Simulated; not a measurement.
# The substitutional impurity Ga_Al in AlN (P6_3mc) at charge 0

How does the lattice of AlN (P6_3mc) respond to Ga_Al at charge 0, and which states lie at the filling edge? The model is a cell of 72 host atoms with 1 Al taken out and 1 Ga put in.

Calculated with an electronic-structure code; plane-wave PAW DFT, r2SCAN and HSE06; relaxation and single points of a defect supercell.

## 1. Set-up

The cell holds 72 atoms: 35 Al, 36 N and 1 Ga. Its edges and angles: a = 9.320 Å, b = 9.320 Å, c = 9.956 Å, α = 90.0°, β = 90.0°, γ = 120.0°. It derives from AlN (space group P6_3mc). Nearest the centre at fractional (0.444, 0.556, 0.500): Ga34 at 0.00 Å, N11 at 1.89 Å, N43 at 1.89 Å, N35 at 1.89 Å, N40 at 1.90 Å, Al9 at 3.07 Å, Al13 at 3.07 Å, Al41 at 3.07 Å.

Structure file:

```xyz
72
Lattice="9.3196 0.0000 0.0000 -4.6598 8.0710 0.0000 0.0000 0.0000 9.9565" Properties=species:S:1:pos:R:3 pbc="T T T"
Al    1.5533    0.8968    2.4852
Al    0.0000    1.7936    4.9743
N     1.5533    0.8968    4.3848
N     0.0000    1.7936    1.8957
Al    1.5533    0.8968    7.4634
Al    0.0000    1.7936    9.9525
N     1.5533    0.8968    9.3631
N     0.0000    1.7936    6.8739
Al    0.0000    3.5871    2.4852
Al   -1.5533    4.4839    4.9743
N     0.0000    3.5871    4.3848
N    -1.5533    4.4839    1.8957
Al    0.0000    3.5871    7.4634
Al   -1.5533    4.4839    9.9525
N     0.0000    3.5871    9.3631
N    -1.5533    4.4839    6.8739
Al   -1.5533    6.2774    2.4852
Al   -3.1065    7.1742    4.9743
N    -1.5533    6.2774    4.3848
N    -3.1065    7.1742    1.8957
Al   -1.5533    6.2774    7.4634
Al   -3.1065    7.1742    9.9525
N    -1.5533    6.2774    9.3631
N    -3.1065    7.1742    6.8739
Al    4.6598    0.8968    2.4852
Al    3.1065    1.7936    4.9743
N     4.6598    0.8968    4.3848
N     3.1065    1.7936    1.8957
Al    4.6598    0.8968    7.4634
Al    3.1065    1.7936    9.9525
N     4.6598    0.8968    9.3631
N     3.1065    1.7936    6.8739
Al    3.1065    3.5871    2.4852
Ga    1.5533    4.4839    4.9743
N     3.1065    3.5871    4.3848
N     1.5533    4.4839    1.8957
Al    3.1065    3.5871    7.4634
Al    1.5533    4.4839    9.9525
N     3.1065    3.5871    9.3631
N     1.5533    4.4839    6.8739
Al    1.5533    6.2774    2.4852
Al    0.0000    7.1742    4.9743
N     1.5533    6.2774    4.3848
N     0.0000    7.1742    1.8957
Al    1.5533    6.2774    7.4634
Al    0.0000    7.1742    9.9525
N     1.5533    6.2774    9.3631
N     0.0000    7.1742    6.8739
Al    7.7663    0.8968    2.4852
Al    6.2130    1.7936    4.9743
N     7.7663    0.8968    4.3848
N     6.2130    1.7936    1.8957
Al    7.7663    0.8968    7.4634
Al    6.2130    1.7936    9.9525
N     7.7663    0.8968    9.3631
N     6.2130    1.7936    6.8739
Al    6.2130    3.5871    2.4852
Al    4.6598    4.4839    4.9743
N     6.2130    3.5871    4.3848
N     4.6598    4.4839    1.8957
Al    6.2130    3.5871    7.4634
Al    4.6598    4.4839    9.9525
N     6.2130    3.5871    9.3631
N     4.6598    4.4839    6.8739
Al    4.6598    6.2774    2.4852
Al    3.1065    7.1742    4.9743
N     4.6598    6.2774    4.3848
N     3.1065    7.1742    1.8957
Al    4.6598    6.2774    7.4634
Al    3.1065    7.1742    9.9525
N     4.6598    6.2774    9.3631
N     3.1065    7.1742    6.8739
```

Screening for the image-charge correction: ε∞ = (4.49, 4.49, 4.72), ε0 = (8.15, 8.15, 9.65), computed on the host (DFPT, PBEsol, on the r2SCAN cell), and a cell off the functional's own equilibrium shifts the ionic part.

The cell's shortest repeat is 9.3 Å.

## 2. Relaxing the atoms, r2SCAN

Each atom starts 0.05 Å or so off its site in a random direction: a symmetric start keeps its symmetry, and would miss off-centre moves and Jahn–Teller distortions. Forces are taken at one point at (¼, ¼, ¼).

Input file q0.relax/input.yaml:

```yaml
crystal:
  lattice:
    - [3.10652185, 3.0e-08, 0.0]
    - [-1.55326095, 2.69032682, 0.0]
    - [0.0, 0.0, 4.97823886]
  atoms:
    - { symbol: Al, position: [0.666667, 0.333333, 0.499203] }
    - { symbol: Al, position: [0.333333, 0.666667, 0.999203] }
    - { symbol: "N", position: [0.666667, 0.333333, 0.880797] }
    - { symbol: "N", position: [0.333333, 0.666667, 0.380797] }
  supercell: [3, 3, 2]
  defects: [{ substitution: { at: 33, symbol: Ga } }]
basis:
  ecutwfc: 500
  xc_grid: 2
hamiltonian:
  xc: r2scan
  pseudopotentials: { kind: paw, paw: { folder: soft_1 } }
kpoints:
  mp_grid: { grid: [1, 1, 1], shift: [0.25, 0.25, 0.25] }
scf:
  occupations: { method: fixed }
  max_iter: 60
output:
  forces: true
  charged_corrections:
    epsilon: [4.49, 4.49, 4.72]
    static_epsilon: [8.15, 8.15, 9.65]
    defect_position: [0.444444, 0.555556, 0.499602]
relax:
  f_tol: 0.02
  max_steps: 60
  random_displacement: { amplitude: 0.05, seed: 366 }
checkpoint:
  write: "../q0.relax.run"
  compress: false
  write_wavefunctions: true
  write_every: 100000
```

The run is started by

```bash
> dft run input.yaml --threads 8 --pin off --max-ram 18841MiB --backend cpu --events-out ev --progress --plain --runs-dir out
```

Numbers of over 12 decimals in the logs are rounded to 6 here.

Output:

```text
[... repeated set-up lines and file paths are left out, and long positions are rounded to six places ...]
Engine: dft, aarch64-unknown-linux-gnu
Pseudopotentials: kind: paw
Pseudopotential: Al, paw, valence charge 3, recommended cutoff 500 eV (meta_gga), soft_1/Al.paw
Pseudopotential: N, paw, valence charge 5, recommended cutoff 500 eV (meta_gga), soft_1/N.paw
Pseudopotential: Ga, paw, valence charge 13, recommended cutoff 500 eV (meta_gga), soft_1/Ga.paw
Functional definition: r2SCAN
  parameter k0 = 0.174
  parameter k1 = 0.065
  parameter a1 = 4.9479
  exchange = r2scan_x(k0 = k0, k1 = k1, a1 = a1)
  correlation = r2scan_c
Crystal: 72 atoms, lattice volume = 748.907 Å³
Basis set: ecut = 500 eV, 18913 PW (Γ), exchange–correlation on 144×144×150 points (8 copies of the dense FFT grid, shifted against one another)
Bands: 221, of which v1, the nominal top of the filled ones, is band 149 counted from 1 (148 counted from 0)
Symmetry: 1 space group operations
k-points: 1
Non-local potential: Al, projectors of the file, l = 0: 2, l = 1: 2, l = 2: 1
Non-local potential: N, projectors of the file, l = 0: 2, l = 1: 2, l = 2: 1
Non-local potential: Ga, projectors of the file, l = 0: 2, l = 1: 2, l = 2: 3, l = 3: 1
PAW form: soft (Blöchl's): semilocal exchange-correlation on the pseudo side does not see the compensation charge
PAW frozen core: Al, regenerated for the run's functional (the file was generated under x = pbe(κ = 0.804, μ = 0.219515), c = pbe(β = 0.066725))
PAW frozen core: N, regenerated for the run's functional (the file was generated under x = pbe(κ = 0.804, μ = 0.219515), c = pbe(β = 0.066725))
PAW frozen core: Ga, regenerated for the run's functional (the file was generated under x = pbe(κ = 0.804, μ = 0.219515), c = pbe(β = 0.066725))
PAW one-centre angular grid: Al, 302 points (default); XC on 160 Gauss nodes
PAW one-centre angular grid: N, 302 points (default); XC on 160 Gauss nodes
PAW one-centre angular grid: Ga, 590 points (default); XC on 160 Gauss nodes
Initial density: superposition of atomic densities (chi_scale 0.1, normalization cell, long waves kept (reshape's long-wave potential 0.22 eV rms))
Initial wavefunctions: pseudopotential atomic-orbital guess
Functional: x = r2scan, c = r2scan; τ floored in thin density (d = 2e-4 eV/Å³)
SCF iter   1: F=—  HF=-36709.074611 eV  |F-HF|=—  |Δ(HF+E_count)|=         —  Δρ=1.36e-1  dr2=1.67e2  dr2_τ=1.93e1  ethr=3.10e-3  ⟨swp⟩=6.0  Hψ=756  notcnv=0  defer=66
preconditioner: auto → Resta (q_TF=auto, 2.340 Å⁻¹)  ε∞=3.3  [insulator: Δε(μ)=6.682 eV  Ē_g=15.609 eV  n_scr=162 (ndim 8)  ℏωp=23.4 eV  f_vac=0.000  ε∞_Penn≈3.3]
SCF iter   2: F=—  HF=-36668.048994 eV  |F-HF|=—  |Δ(HF+E_count)|=    4.10e1  Δρ=4.75e-2  dr2=1.16e1  dr2_τ=3.67e0  ethr=3.10e-3  ⟨swp⟩=4.0  Hψ=485  notcnv=0  defer=66
SCF iter   3: F=—  HF=-36671.732806 eV  |F-HF|=—  |Δ(HF+E_count)|=    3.68e0  Δρ=2.40e-2  dr2=2.84e0  dr2_τ=1.52e-1  ethr=3.10e-3  ⟨swp⟩=3.0  Hψ=268  notcnv=0  defer=67
SCF iter   4: F=—  HF=-36672.005102 eV  |F-HF|=—  |Δ(HF+E_count)|=   2.72e-1  Δρ=2.88e-3  dr2=4.29e-2  dr2_τ=5.15e-3  ethr=9.53e-4  ⟨swp⟩=3.0  Hψ=378  notcnv=0  defer=66
SCF iter   5: F=—  HF=-36672.003995 eV  |F-HF|=—  |Δ(HF+E_count)|=   1.11e-3  Δρ=1.07e-3  dr2=8.21e-3  dr2_τ=1.38e-3  ethr=1.44e-5  ⟨swp⟩=2.0  Hψ=306  notcnv=0  defer=70
SCF iter   6: F=—  HF=-36672.001538 eV  |F-HF|=—  |Δ(HF+E_count)|=   2.46e-3  Δρ=2.58e-4  dr2=5.81e-4  dr2_τ=3.13e-5  ethr=2.75e-6  ⟨swp⟩=2.0  Hψ=366  notcnv=0  defer=70
SCF iter   7: F=—  HF=-36672.001507 eV  |F-HF|=—  |Δ(HF+E_count)|=   3.09e-5  Δρ=8.07e-5  dr2=3.04e-5  dr2_τ=1.82e-6  ethr=1.95e-7  ⟨swp⟩=2.0  Hψ=303  notcnv=0  defer=70
SCF iter   8: F=-36672.001503 eV  HF=-36672.001505 eV  |F-HF|=1.74e-6  |Δ(HF+E_count)|=   2.14e-6  Δρ=2.57e-5  dr2=4.00e-6  dr2_τ=3.14e-7  ethr=3.36e-9  ⟨swp⟩=4.0  Hψ=636  notcnv=0
SCF 1 converged in 8 iterations: F = -36672.001503 eV  dr2 = 4.00e-6
  greatest PAW one-centre occupation: 0.995 electrons in one spin orbital (limit 2), on the Ga atom at site 33 (counted from 0), in its partial waves of l = 2
relax step   1: F+E_penalty+E_count = -36672.00150310 eV  Δ(F+E_penalty+E_count) = +0.000e0 eV  max|allowed force component| = 2.547e0 eV/Å  Δτ_max = 0.0000 Å  (8 SCF iters, dr2 threshold 1.00e-5 eV, accepted)
[... the SCF cycles and remarks between the steps are left out from here to the last step ...]
relax step   2: F+E_penalty+E_count = -36673.79105742 eV  Δ(F+E_penalty+E_count) = -1.790e0 eV  max|allowed force component| = 1.209e0 eV/Å  Δτ_max = 0.0548 Å  (6 SCF iters, dr2 threshold 1.00e-4 eV, accepted)
relax step   3: F+E_penalty+E_count = -36674.38503150 eV  Δ(F+E_penalty+E_count) = -5.940e-1 eV  max|allowed force component| = 9.861e-2 eV/Å  Δτ_max = 0.0506 Å  (5 SCF iters, dr2 threshold 9.14e-5 eV, accepted)
relax step   4: F+E_penalty+E_count = -36674.38816377 eV  Δ(F+E_penalty+E_count) = -3.132e-3 eV  max|allowed force component| = 2.446e-2 eV/Å  Δτ_max = 0.0052 Å  (5 SCF iters, dr2 threshold 6.08e-7 eV, accepted)
SCF iter   1: F=—  HF=-36674.388801 eV  |F-HF|=—  |Δ(HF+E_count)|=         —  Δρ=7.77e-5  dr2=4.27e-5  dr2_τ=1.01e-4  ethr=1.97e-7  ⟨swp⟩=4.0  Hψ=430  notcnv=0  defer=70
SCF iter   2: F=—  HF=-36674.388293 eV  |F-HF|=—  |Δ(HF+E_count)|=   5.09e-4  Δρ=4.01e-5  dr2=1.16e-5  dr2_τ=3.25e-7  ethr=1.43e-8  ⟨swp⟩=3.0  Hψ=380  notcnv=0  defer=66
SCF iter   3: F=—  HF=-36674.388291 eV  |F-HF|=—  |Δ(HF+E_count)|=   1.50e-6  Δρ=1.35e-5  dr2=1.14e-6  dr2_τ=2.05e-7  ethr=3.89e-9  ⟨swp⟩=2.0  Hψ=298  notcnv=0  defer=66
SCF iter   4: F=-36674.388291 eV  HF=-36674.388291 eV  |F-HF|=6.65e-9  |Δ(HF+E_count)|=   1.36e-7  Δρ=4.09e-6  dr2=8.75e-8  dr2_τ=4.04e-9  ethr=3.36e-11  ⟨swp⟩=2.0  Hψ=677  notcnv=0
SCF 5 converged in 4 iterations: F = -36674.388291 eV  dr2 = 8.75e-8
relax step   5: F+E_penalty+E_count = -36674.38829124 eV  Δ(F+E_penalty+E_count) = -1.275e-4 eV  max|allowed force component| = 9.610e-3 eV/Å  Δτ_max = 0.0012 Å  (4 SCF iters, accepted)
NSCF: frozen V_eff on 1 k-points
the band table was solved once a step of the walk had ended and its energy, with any forces and stress, was formed, with the checks that follow a solve (1222 applications of the Hamiltonian). They found nothing against the state; [...]
iter 1 solved again at ethr=2.94e-11 eV; its pass at ethr=3.10e-3 eV (dr2=8.75e-8 eV) is discarded
SCF iter   1: F=—  HF=-36674.388291 eV  |F-HF|=—  |Δ(HF+E_count)|=         —  Δρ=4.09e-6  dr2=8.76e-8  dr2_τ=4.04e-9  ethr=2.94e-11  ⟨swp⟩=1.0  Hψ=617  notcnv=0
SCF iter   2: F=-36674.388291 eV  HF=-36674.388291 eV  |F-HF|=6.71e-9  |Δ(HF+E_count)|=   1.04e-8  Δρ=2.30e-6  dr2=2.98e-8  dr2_τ=9.30e-10  ethr=2.94e-11  ⟨swp⟩=3.0  Hψ=522  notcnv=0
SCF 6 converged in 2 iterations: F = -36674.388291 eV  dr2 = 2.98e-8
NSCF: frozen V_eff on 1 k-points
the band table was solved once a step of the walk had ended and its energy, with any forces and stress, was formed, with the checks that follow a solve (797 applications of the Hamiltonian). They found nothing against the state; [...]
SCF converged after 2 iterations
Free energy (F): -36674.388291 eV
Harris-Foulkes:  -36674.388291 eV  (|F-HF|=6.71e-9)
Internal energy: -36674.388291 eV  (E = F + TS)
E sigma→0 (E₀):  -36674.388291 eV
Fermi energy:    6.785037 eV
--- Per-component energies (eV) ---
  E_band       = 372.815319
  E_kinetic    = 5765.537312
  E_local      = -9662.987564  (includes V_loc(G=0)·N_el)
  E_nonlocal   = 1473.984718
  E_hartree    = 4075.838000
  E_xc         = -3488.449929
  E_vxc        = -4269.146975  (∫ρ·V_xc dr)
  E_paw        = -23316.330078  (= ΣΔE_a)
  E_vpaw       = -1314.107739  (= ΣTr[D̂ρ^β])
  E_aug_tail   = 0.000485  (compensation charges beyond the density's cutoff)
  E_vtau       = 227.858102  (kinetic-family band-sum trace: ∫τ·v_τ [+ j·A + Jᵃ·Aᵃ] dr)
  E_ewald      = -11518.160054
  E_core_change = -3.821182  (= ΣΔE_core)
  E_smearing   = -0.000000  (= −TS)
  E_closure    = 0.000000  (closes the sum)
  Σ components = -36674.388291   (vs F -36674.388291, Δ=0.00e0)
--- Forces (eV/Å), atoms counted from 1 ---
  atom   1  Al    -0.00112012    -0.00010062     0.00324199
  atom   2  Al     0.00195170     0.00065495     0.00099351
  [... 6 atoms left out ...]
  atom   9  Al     0.00129302     0.00031407    -0.00149769
  [... 1 atom left out ...]
  atom  11  N     -0.00031143    -0.00035173     0.00143286
  [... 1 atom left out ...]
  atom  13  Al    -0.00036127     0.00231502    -0.00254864
  [... 20 atoms left out ...]
  atom  34  Ga     0.00354316     0.00040294    -0.00987592
  atom  35  N     -0.00483577     0.00076445     0.00295712
  [... 1 atom left out ...]
  atom  37  Al    -0.00085124     0.00092013    -0.00212157
  [... 2 atoms left out ...]
  atom  40  N     -0.00047439    -0.00033640     0.00638729
  atom  41  Al     0.00080778    -0.00039816    -0.00589566
  [... 1 atom left out ...]
  atom  43  N     -0.00025604    -0.00257098     0.00460402
  [... 1 atom left out ...]
  atom  45  Al     0.00017533    -0.00111818    -0.00029006
  [... 27 atoms left out ...]
  max |Σ_I F_I| component: 1.07e-2 eV/Å
--- Band table (eV) ---
  k-point 0: bands = ["-8.6899", "-8.3790", "-8.3564", "-8.2556", [... 213 left out ...] "17.8351", "17.8488", "17.8902", "17.9165"]
--- Relaxed structure (5 steps of the walk, 5 accepted, 0 SCFs on fresh bases) ---
  F+E_penalty+E_count = -36674.38829124 eV   max|allowed force component| = 9.610e-3 eV/Å
  atoms:
    - { symbol: Al, position: [0.222191, 0.111673, 0.249979] }
    - { symbol: Al, position: [0.110347, 0.222012, 0.500129] }
    [... 6 atoms left out ...]
    - { symbol: Al, position: [0.221627, 0.444699, 0.248940] }
    [... 1 atom left out ...]
    - { symbol: N, position: [0.216534, 0.442308, 0.438935] }
    [... 1 atom left out ...]
    - { symbol: Al, position: [0.221262, 0.444541, 0.751335] }
    [... 20 atoms left out ...]
    - { symbol: Ga, position: [0.444210, 0.556331, 0.500735] }
    - { symbol: N, position: [0.557901, 0.442685, 0.438926] }
    [... 1 atom left out ...]
    - { symbol: Al, position: [0.555970, 0.444584, 0.751294] }
    [... 2 atoms left out ...]
    - { symbol: N, position: [0.444544, 0.555994, 0.696394] }
    - { symbol: Al, position: [0.555863, 0.778931, 0.248964] }
    [... 1 atom left out ...]
    - { symbol: N, position: [0.558253, 0.784033, 0.438926] }
    [... 1 atom left out ...]
    - { symbol: Al, position: [0.555998, 0.779291, 0.751314] }
    [... 27 atoms left out ...]
```

Run time: 39 s. Hardware: 8 threads of Arm Neoverse V2, shared host; peak memory 1.7 GiB; 4.7 min of CPU time.

Step by step:

```tsv
step	energy less that of the first step (eV)	largest force component (eV/Å)
1	0.0000	2.5470
2	-1.7896	1.2091
3	-2.3835	0.0986
4	-2.3867	0.0245
5	-2.3868	0.0096
```

The atoms that moved most (Å, from the sites as typed, ahead of the random displacement, the mean shift of all atoms taken out):

```tsv
atom	dx	dy	dz	length
N40	0.002	-0.001	0.056	0.056
N43	-0.001	0.046	-0.018	0.049
N11	-0.040	-0.022	-0.018	0.049
N35	0.033	-0.019	-0.018	0.043
Al13	-0.006	-0.004	0.014	0.015
Al45	0.000	0.007	0.013	0.015
Al37	0.006	-0.004	0.013	0.015
Al9	-0.004	-0.003	-0.010	0.011
```

The largest force component ends at 0.0096 eV/Å, within the tolerance of 0.02 eV/Å. The energy fell by 2.39 eV, counted from the randomly displaced start.

Neighbours of Ga34 at the end:

```tsv
atom	distance (Å)
N35	1.935
N11	1.938
N43	1.938
N40	1.948
Al45	3.076
Al13	3.076
Al37	3.079
Al41	3.084
Al9	3.084
Al33	3.086
N36	3.087
Al10	3.111
Al42	3.111
Al2	3.114
Al66	3.114
Al26	3.115
```

(Continued in part 2 of 2.)

[Logs are printed without paths, hosts, clocks, repeated set-up lines and the standing remarks that a program may print on its own settings, such as how far it seeks lower states.]

[Hosts, paths, dates, database ids (printed as entryN), source tags and the programs' standing remarks are cut or masked in the printed files.]

[A defect's name tells the site on which it was built; relaxed atoms can leave that site.]

[For some hosts the program warned that the k-mesh of the response run may be too coarse for force constants and the static dielectric constant; such warnings are not shown here.]
